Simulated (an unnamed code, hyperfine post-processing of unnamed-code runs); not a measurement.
# Li2FeP2O7: working out a paramagnetic 7Li shift

A spin-polarised calculation (DFT, PBEsol+U, plane-wave PAW, default files (PAW set soft_2), collinear spin, scalar-relativistic; the unnamed code) with all Fe moments parallel (S = 2 each) puts a spin density ρ↑ − ρ↓ of 0.002176 e/Å³, counted along the moments, at one Li nucleus (3 Fe through links of 101 to 108° (3)). Take g = 2, spin-only moments and Θ = 0 K (a pure Curie law); γ/2π of 7Li is 16.5483 MHz/T.

**Task.** Find the contact field, the hyperfine constant and the contact shift at 320 K and 380 K, supposing that the crystal is a paramagnet with these local moments at both.

1. A spin density ρ_s carries a moment density μB ρ_s, and the contact field is B_c = (2μ₀/3) μB ρ_s. For 1 e/Å³ that is 7.769 T, so B_c = 0.01691 T.

2. With H = A S·I summed over the ions, A = γB_c/(2πS) = 16.5483 × 0.01691 / 2 = 0.140 MHz.

3. In a field B0 the paramagnet reaches only a fraction of saturation, M/M_sat = g μB (S + 1) B0 / [3 k_B (T − Θ)]. At 320 K this is 4.1982e-03 per tesla, or 0.987 % at 2.35 T.

4. The shift is that fraction of B_c over B0, so B0 drops out: δ = 0.01691 × 4.1982e-03 × 10⁶ = 71 ppm at 320 K.

5. At 380 K it scales by (320 − Θ)/(380 − Θ) = 0.842, to 60 ppm.

6. The sign says that the spin at the nucleus is parallel to the Fe moments, as where half-filled orbitals delocalise onto the site. Over this level and the 2 others of the session's ladder with the same moment and an open gap (any hybrids aside), the field runs from 0.0129 to 0.0268 T. Orbital and pseudocontact parts are not included.

Cost of the run (unnamed code, SCF and fields at the nuclei, PBEsol+U, spin-polarised, Li2FeP2O7, 24 atoms, k-mesh 6×6×2, cutoff 420 eV): 2.6 min of wall time on 4 threads of Arm Neoverse V1, shared host.

[Hosts, paths, dates, database ids (printed as entryN), source tags and the programs' standing remarks are cut or masked in the printed files.]
